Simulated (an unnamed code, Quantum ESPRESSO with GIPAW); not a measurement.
# 31P NMR parameters across crystals

All values are calculated: GIPAW with PBEsol, plane-wave PAW files from pslibrary 1.0.0 recipes, without spin-orbit coupling and without the macroscopic shape term, which differs by a few ppm between crystals (Quantum ESPRESSO with GIPAW, a patched development version). 

Some cells are computed entries of the Materials Project and may be hypothetical forms.

One P site from each crystal (a cation's neighbours lie within 1.2 to 1.3 times its shortest bond, with room for larger anions, an anion's are the cations that count it, and covalent partners count by their radii):

```
 crystal  space group  surroundings  neighbours  mean bond (Å)  σ_iso (ppm)  span (ppm)
C6H12N3P          R3m           PC3           3          1.878        408.1        20.1
     B6P         R-3m          PPB3           4          1.995        379.1       208.3
  SiP2O7       P6_3/m       PO4, Q1           4          1.534        334.0        87.4
    P2O5           P1       PO4, Q3           4          1.565        325.7       281.8
    P2O5         Fdd2       PO4, Q3           4          1.559        323.8       279.0
   RbPO3         Cmcm       PO4, Q2           4          1.551        322.5       303.0
  ZnP2O6         C2/c       PO4, Q2           4          1.555        308.4       223.6
NaPH3NO3         P6_3          PO3N           4          1.593        272.7       163.8
  Li3PO4       Pmn2_1       PO4, Q0           4          1.558        257.1         2.8
```

Ranges by kind of site: Q3: 323.8 to 325.7 ppm (2 sites); Q2: 308.4 to 322.5 ppm (2 sites).

Q: What do these two sites give?

| crystal | space group | surroundings | neighbours | mean bond (Å) |
| --- | --- | --- | --- | --- |
| Ca3(PO4)2 | C2 | PO4, Q0 | 4 | 1.561 |
| KH2PO4 | C222_1 | PO4, Q0 | 4 | 1.554 |

Calculated:

```
  crystal  space group  surroundings  neighbours  mean bond (Å)  σ_iso (ppm)  span (ppm)
Ca3(PO4)2           C2       PO4, Q0           4          1.561        277.8        14.4
   KH2PO4       C222_1       PO4, Q0           4          1.554        271.8        20.4
```

Ca3(PO4)2 (C2) differs by 20.7 ppm from the one listed site of the same kind. KH2PO4 (C222_1) differs by 14.8 ppm from the one listed site of the same kind.

Wall times in the study that this comes from, which may hold more runs than are used here (PBEsol), on shared hosts:

| program | run | formula | atoms | k-mesh | cutoff | hardware | runs | wall time |
| --- | --- | --- | --- | --- | --- | --- | --- | --- |
| unnamed code | SCF and fields at the nuclei | various | 13 to 22 | 4×4×3 to 6×6×6 | 420 eV | 4 threads of Arm Neoverse V1 | 4 | 1.6 to 5.2 s each |
| unnamed code | SCF and fields at the nuclei | SiP2O7; Li3PO4 | 16 to 20 | 4×4×2 to 3×3×4 | 420 eV | 4 threads of Arm Neoverse N1 | 2 | 4 s each |
| unnamed code | SCF and fields at the nuclei | various | 10 to 18 | 4×4×2 to 4×4×3 | 420 eV | 4 threads of Arm Neoverse V2 | 4 | 1.4 to 3 s each |
| unnamed code | SCF and fields at the nuclei | ZnP2O6 | 18 | 3×3×4 | 420 eV | 8 threads of Arm Neoverse V2 | 1 | 2.3 s |

Each time is that of one step. Some steps read the files of earlier runs, which need not all be listed here.

[Logs are printed without paths, hosts, clocks, repeated set-up lines and the standing remarks that a program may print on its own settings, such as how far it seeks lower states.]

[Hosts, paths, dates, database ids (printed as entryN), source tags and the programs' standing remarks are cut or masked in the printed files.]

[This study's Quantum ESPRESSO runs used a patched development version (8.0dev).]
